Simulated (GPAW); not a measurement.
# Optical spectrum of SrCl2, level by level

Settings are changed, step by step, from a base run on SrCl2.

Calculated with GPAW 26.7.0; DFT, LDA, plane-wave PAW (GPAW data sets), scalar-relativistic, RPA, optical limit.

Most raw output is cut from this account.

**1. The starting structure**

It takes space group Fm-3m (No. 225, cubic). The conventional cell has a = 6.977 Å, b = 6.977 Å, c = 6.977 Å, α = 90.00°, β = 90.00°, γ = 90.00°. Nearest to Sr lie 8 Cl at 3.02 Å. Nearest to Cl lie 4 Sr at 3.02 Å. Farther neighbours and most contacts between anions are not listed.

Structure file:

```cif
data_structure
_symmetry_space_group_name_H-M 'Fm-3m'
_symmetry_Int_Tables_number 225
_cell_length_a 6.9767
_cell_length_b 6.9767
_cell_length_c 6.9767
_cell_angle_alpha 90.000
_cell_angle_beta 90.000
_cell_angle_gamma 90.000
_cell_volume 339.59
loop_
_atom_site_label
_atom_site_type_symbol
_atom_site_symmetry_multiplicity
_atom_site_Wyckoff_symbol
_atom_site_fract_x
_atom_site_fract_y
_atom_site_fract_z
_atom_site_occupancy
Sr1 Sr 4 a 0.00000 0.00000 0.00000 1
Cl1 Cl 8 c 0.25000 0.25000 0.75000 1
```

**2. Ground state**

The self-consistent density comes first; it also tells whether there is a gap, which decides the occupations and the need for a Drude term.

This step: DFT, LDA, plane-wave PAW (GPAW data sets), scalar-relativistic, ground state (GPAW 26.7.0).

gs.py

```python
from ase import Atoms
from ase.dft.bandgap import bandgap
from gpaw import GPAW, PW, FermiDirac

atoms = Atoms(['Sr', 'Cl', 'Cl'],
              cell=[[0.000000000000, 3.488350000000, 3.488350000000],
                    [3.488350000000, 0.000000000000, 3.488350000000],
                    [3.488350000000, 3.488350000000, 0.000000000000]],
              scaled_positions=[[0.000000000000, 0.000000000000, 0.000000000000],
                                [0.750000000000, 0.750000000000, 0.750000000000],
                                [0.250000000000, 0.250000000000, 0.250000000000]],
              pbc=[True, True, True])
atoms.calc = GPAW(mode=PW(500), xc='LDA', kpts={'size': (6, 6, 6), 'gamma': True},
                  occupations=FermiDirac(0.05), maxiter=150, txt='gs.txt')
print('energy (eV)', atoms.get_potential_energy())
print('Fermi level (eV)', atoms.calc.get_fermi_level())
print('valence electrons', atoms.calc.get_number_of_electrons())
print('gap (eV)', bandgap(atoms.calc, output=None)[0])
print('direct gap (eV)', bandgap(atoms.calc, direct=True, output=None)[0])
atoms.calc.write('gs.gpw')
```

On the command line:

```sh
OMP_NUM_THREADS=1 python gs.py
```

Wall time 8.1 s (1 thread of Arm Neoverse V2, shared host); peak memory 0.14 GiB.

Numbers from this step:

```
energy                 : -14.05 eV
Fermi energy           : 3.542 eV
gap on the k-mesh      : 4.883 eV
direct gap on the mesh : 5.167 eV
electrons              : 24
```

There is a gap, 4.88 eV on this mesh (points off the mesh can give less), so no carriers' term is needed.

**3. Bands for the response**

The response needs many more empty bands than the density does.

This step: DFT, LDA, plane-wave PAW (GPAW data sets), scalar-relativistic, bands at fixed density (GPAW 26.7.0).

nscf.py

```python
from ase.dft.bandgap import bandgap
from gpaw import GPAW, FermiDirac

calc = GPAW('gs.gpw').fixed_density(kpts={'size': (16, 16, 16), 'gamma': True}, nbands=59, convergence={'bands': 53},
                                    occupations=FermiDirac(0.001), txt='nscf.txt')
print('gap (eV)', bandgap(calc, output=None)[0])
print('direct gap (eV)', bandgap(calc, direct=True, output=None)[0])
print('top band over the Fermi level (eV)', min(calc.get_eigenvalues(kpt=k)[52] for k in range(len(calc.get_ibz_k_points()))) - calc.get_fermi_level())
calc.write('full.gpw', mode='all')
```

On the command line:

```sh
OMP_NUM_THREADS=1 python nscf.py
```

Wall time 6.9 min (1 thread); peak memory 0.52 GiB.

**4. Dielectric function, RPA**

Transitions between filled and empty bands, summed over the zone, give the optical response, so mesh, band count and broadening shape it.

The induced potential is part of this response.

This step: DFT, LDA, plane-wave PAW (GPAW data sets), scalar-relativistic, RPA, optical limit (GPAW 26.7.0).

df.py

```python
from gpaw.response.df import DielectricFunction

df = DielectricFunction('full.gpw', frequencies={'type': 'nonlinear', 'domega0': 0.03, 'omega2': 8},
                        ecut=30,
                        eta=0.2,
                        nbands=53,
                        txt='df.txt')
for direction in ['x']:
    df.get_dielectric_function(xc='RPA', direction=direction, filename=f'df_{direction}.csv')
```

On the command line:

```sh
OMP_NUM_THREADS=1 python df.py
```

Run time: 60 s. Hardware: 1 thread; peak memory 0.26 GiB.

This step gave:

| Property | Result |
| --- | --- |
| electronic dielectric constant ε∞, mean over x, y and z (by symmetry where fewer were run) | 2.876 |
| main peak of Im epsilon, first axis | 7.468 eV |

Values under the direct gap are tails of Lorentzian lines. The Im ε, E ∥ x by photon energy; read off at these points:

| photon energy (eV) | Im ε, E ∥ x |
| --- | --- |
| 0.0 | 0 |
| 1.0 | 0.00949 |
| 2.0 | 0.0211 |
| 3.0 | 0.0387 |
| 4.0 | 0.0735 |
| 5.0 | 0.204 |
| 6.0 | 1.17 |
| 7.0 | 3.44 |
| 7.5 | 4.88 |
| 8.0 | 4.10 |
| 9.0 | 2.72 |
| 10.0 | 2.33 |
| 11.0 | 1.56 |
| 12.0 | 1.42 |
| 13.0 | 1.40 |
| 14.0 | 1.10 |
| 15.0 | 1.19 |
| 16.0 | 1.27 |
| 17.0 | 0.861 |
| 18.0 | 0.952 |
| 19.0 | 0.760 |

The Im ε, E ∥ x has its highest peak at 7.50 eV. 

**5. Bootstrap kernel with scissors of 1 eV**

A long-range kernel whose strength is iterated with ε.

This step: DFT, LDA, plane-wave PAW (GPAW data sets), scalar-relativistic, linear-response TDDFT with the bootstrap kernel, optical limit (GPAW 26.7.0).

df.py: that of step 4 with these lines changed.

```diff
@@ -6,4 +6,5 @@
                         nbands=53,
+                        eshift=1,
                         txt='df.txt')
 for direction in ['x']:
-    df.get_dielectric_function(xc='RPA', direction=direction, filename=f'df_{direction}.csv')
+    df.get_dielectric_function(xc='Bootstrap', direction=direction, filename=f'df_{direction}.csv')
```

On the command line:

```sh
OMP_NUM_THREADS=1 python df.py
```

It took 61 s on 1 thread; peak memory 0.26 GiB.

Read-outs, printed or worked out from the files:

```
electronic dielectric constant ε∞, mean over x, y and z (by symmetry where fewer were run) : 3.320
main peak of Im epsilon, first axis                                                        : 7.837 eV
```

The runs together. Table of Im ε by photon energy; read off at these points:

| photon energy (eV) | base run | bootstrap kernel with scissors of 1 eV |
| --- | --- | --- |
| 0.0 | 0 | 0 |
| 1.0 | 0.00949 | 0.0121 |
| 2.0 | 0.0211 | 0.0266 |
| 3.0 | 0.0387 | 0.0478 |
| 4.0 | 0.0735 | 0.0856 |
| 5.0 | 0.204 | 0.175 |
| 6.0 | 1.17 | 0.619 |
| 7.0 | 3.44 | 4.83 |
| 7.5 | 4.88 | 7.24 |
| 7.8 | 4.45 | 9.15 |
| 8.0 | 4.10 | 8.61 |
| 9.0 | 2.72 | 3.55 |
| 10.0 | 2.33 | 2.55 |
| 11.0 | 1.56 | 1.76 |
| 12.0 | 1.42 | 1.44 |
| 13.0 | 1.40 | 1.34 |
| 14.0 | 1.10 | 1.25 |
| 15.0 | 1.19 | 1.07 |
| 16.0 | 1.27 | 1.17 |
| 17.0 | 0.861 | 1.21 |
| 18.0 | 0.952 | 0.763 |
| 19.0 | 0.760 | 0.865 |

ε∞ goes from 2.88 to 3.32 and the main peak goes from 7.47 to 7.84 eV, at about the same cost with the bands' step included (this step alone took 61 s, against 60 s). Kernel and scissors change together here, so their effects are mixed.

**6. ALDA kernel**

ALDA on top of RPA lets exchange and correlation respond too.

This step: DFT, LDA, plane-wave PAW (GPAW data sets), scalar-relativistic, linear-response TDDFT with the ALDA kernel, optical limit (GPAW 26.7.0).

df.py

```python
from gpaw.response.df import DielectricFunction

df = DielectricFunction('full.gpw', frequencies={'type': 'nonlinear', 'domega0': 0.03, 'omega2': 8},
                        ecut=30,
                        eta=0.2,
                        nbands=53,
                        txt='df.txt')
for direction in ['x']:
    df.get_dielectric_function(xc='ALDA', direction=direction, filename=f'df_{direction}.csv')
```

On the command line:

```sh
OMP_NUM_THREADS=1 python df.py
```

Wall time 63 s (1 thread); peak memory 0.49 GiB.

Read-outs, printed or worked out from the files:

* electronic dielectric constant ε∞, mean over x, y and z (by symmetry where fewer were run): 3.020
* main peak of Im epsilon, first axis: 7.440 eV

The runs together. Table of Im ε by photon energy; read off at these points:

| photon energy (eV) | base run | ALDA kernel |
| --- | --- | --- |
| 0.00 | 0 | 0 |
| 0.50 | 0.00463 | 0.00491 |
| 1.00 | 0.00949 | 0.0101 |
| 1.50 | 0.0149 | 0.0158 |
| 2.00 | 0.0211 | 0.0224 |
| 2.50 | 0.0288 | 0.0305 |
| 3.00 | 0.0387 | 0.0410 |
| 3.50 | 0.0525 | 0.0554 |
| 4.00 | 0.0735 | 0.0773 |
| 4.50 | 0.110 | 0.115 |
| 5.00 | 0.204 | 0.211 |
| 5.50 | 0.576 | 0.585 |
| 6.00 | 1.17 | 1.20 |
| 6.50 | 1.83 | 1.93 |
| 7.00 | 3.44 | 3.69 |
| 7.44 | 4.89 | 5.19 |
| 7.50 | 4.88 | 5.15 |
| 8.00 | 4.10 | 4.21 |
| 8.50 | 3.18 | 3.24 |
| 9.00 | 2.72 | 2.83 |
| 9.50 | 2.90 | 3.02 |
| 10.00 | 2.33 | 2.40 |
| 10.50 | 1.64 | 1.79 |
| 11.00 | 1.56 | 1.81 |
| 11.50 | 1.60 | 1.94 |
| 12.00 | 1.42 | 1.81 |
| 12.50 | 1.49 | 1.91 |
| 13.00 | 1.40 | 1.70 |
| 13.50 | 1.09 | 1.33 |
| 14.00 | 1.10 | 1.37 |
| 14.50 | 1.10 | 1.35 |
| 15.00 | 1.19 | 1.47 |
| 15.50 | 1.05 | 1.28 |
| 16.00 | 1.27 | 1.47 |
| 16.50 | 1.19 | 1.25 |
| 17.00 | 0.861 | 0.928 |
| 17.50 | 0.875 | 0.996 |
| 18.00 | 0.952 | 1.08 |
| 18.50 | 0.874 | 1.04 |
| 19.00 | 0.760 | 0.938 |
| 19.50 | 0.722 | 0.884 |

ε∞ goes from 2.88 to 3.02 and the main peak goes from 7.47 to 7.44 eV, at about the same cost with the bands' step included (this step alone took 63 s, against 60 s).

The Im ε (base run) has its highest peak at 7.50 eV. 

**7. Long-range kernel, α = 0.2 with scissors of 0.5 eV**

The long-range kernel −α/q² adds an attraction of electron and hole with one typed parameter; it suits continuum excitons, not bound series.

This step: DFT, LDA, plane-wave PAW (GPAW data sets), scalar-relativistic, linear-response TDDFT with the long-range kernel, α = 0.2, optical limit (GPAW 26.7.0).

df.py: that of step 6 with these lines changed.

```diff
@@ -6,4 +6,5 @@
                         nbands=53,
+                        eshift=0.5,
                         txt='df.txt')
 for direction in ['x']:
-    df.get_dielectric_function(xc='ALDA', direction=direction, filename=f'df_{direction}.csv')
+    df.get_dielectric_function(xc='LR0.2', direction=direction, filename=f'df_{direction}.csv')
```

On the command line:

```sh
OMP_NUM_THREADS=1 python df.py
```

Elapsed: 61 s, on 1 thread; peak memory 0.26 GiB.

This step gave:

* electronic dielectric constant ε∞, mean over x, y and z (by symmetry where fewer were run): 2.845
* main peak of Im epsilon, first axis: 7.921 eV

The runs together. Im ε against photon energy; read off at these points:

| photon energy (eV) | base run | long-range kernel, α = 0.2 with scissors of 0.5 eV |
| --- | --- | --- |
| 0.00 | 0 | 0 |
| 0.50 | 0.00463 | 0.00410 |
| 1.00 | 0.00949 | 0.00838 |
| 1.50 | 0.0149 | 0.0131 |
| 2.00 | 0.0211 | 0.0184 |
| 2.50 | 0.0288 | 0.0248 |
| 3.00 | 0.0387 | 0.0327 |
| 3.50 | 0.0525 | 0.0433 |
| 4.00 | 0.0735 | 0.0581 |
| 4.50 | 0.110 | 0.0809 |
| 5.00 | 0.204 | 0.122 |
| 5.50 | 0.576 | 0.226 |
| 6.00 | 1.17 | 0.646 |
| 6.50 | 1.83 | 1.32 |
| 7.00 | 3.44 | 2.09 |
| 7.50 | 4.88 | 3.94 |
| 7.91 | 4.25 | 5.28 |
| 8.00 | 4.10 | 5.21 |
| 8.50 | 3.18 | 4.19 |
| 9.00 | 2.72 | 3.16 |
| 9.50 | 2.90 | 2.74 |
| 10.00 | 2.33 | 2.89 |
| 10.50 | 1.64 | 2.28 |
| 11.00 | 1.56 | 1.62 |
| 11.50 | 1.60 | 1.55 |
| 12.00 | 1.42 | 1.59 |
| 12.50 | 1.49 | 1.42 |
| 13.00 | 1.40 | 1.49 |
| 13.50 | 1.09 | 1.39 |
| 14.00 | 1.10 | 1.09 |
| 14.50 | 1.10 | 1.11 |
| 15.00 | 1.19 | 1.11 |
| 15.50 | 1.05 | 1.19 |
| 16.00 | 1.27 | 1.06 |
| 16.50 | 1.19 | 1.27 |
| 17.00 | 0.861 | 1.18 |
| 17.50 | 0.875 | 0.854 |
| 18.00 | 0.952 | 0.877 |
| 18.50 | 0.874 | 0.953 |
| 19.00 | 0.760 | 0.869 |
| 19.50 | 0.722 | 0.756 |

ε∞ goes from 2.88 to 2.84 and the main peak goes from 7.47 to 7.92 eV, at about the same cost with the bands' step included (this step alone took 61 s, against 60 s). Kernel and scissors change together here, so their effects are mixed.

**8. Runs side by side**

Times include the step that made the bands; memory is that of the last step alone.

Times are for 1 thread of Arm Neoverse V2, shared host. Results by setting:

| no. | run | electronic dielectric constant ε∞, mean over x, y and z (by symmetry where fewer were run) | main peak of Im epsilon, first axis (eV) | time | memory (GiB) |
| --- | --- | --- | --- | --- | --- |
| 1 | dielectric function, RPA | 2.876 | 7.468 | 7.9 min | 0.26 |
| 2 | bootstrap kernel with scissors of 1 eV | 3.320 | 7.837 | 7.9 min | 0.26 |
| 3 | ALDA kernel | 3.020 | 7.440 | 7.9 min | 0.49 |
| 4 | long-range kernel, α = 0.2 with scissors of 0.5 eV | 2.845 | 7.921 | 7.9 min | 0.26 |

**9. Summary of results**

```yaml
electronic_dielectric_constant_eps_infinity_mean_over_x_y_and_z_by_symmetry_where_fewer_were_run_rpa: 2.88
main_peak_of_im_epsilon_first_axis: 7.47 eV
```

ε∞ moves most in “bootstrap kernel with scissors of 1 eV” (+15 %), “ALDA kernel” (+5 %) and “long-range kernel, α = 0.2 with scissors of 0.5 eV” (-1 %). On the mesh the gap is 4.88 eV and the least direct gap 5.17 eV, so on this mesh the band edges lie at different points. Across the runs of step 8 the electronic dielectric constant ε∞, mean over x, y and z (by symmetry where fewer were run) runs from 2.84 (long-range kernel, α = 0.2 with scissors of 0.5 eV) to 3.32 (bootstrap kernel with scissors of 1 eV). In the base spectrum excitons and phonon-assisted transitions are missing; LDA gaps are as a rule too small, which pulls the onset down and ε∞ up. Long-range and bootstrap kernels model the attraction of electron and hole only roughly. The sum runs over mesh points, so small or evenly spaced maxima can still be ripples of the mesh.

[Machine, clock and banner lines and Python warnings are left out of the logs.]

[Logs are printed without paths, hosts, clocks, repeated set-up lines and the standing remarks that a program may print on its own settings, such as how far it seeks lower states.]

[Hosts, paths, dates, database ids (printed as entryN), source tags and the programs' standing remarks are cut or masked in the printed files.]
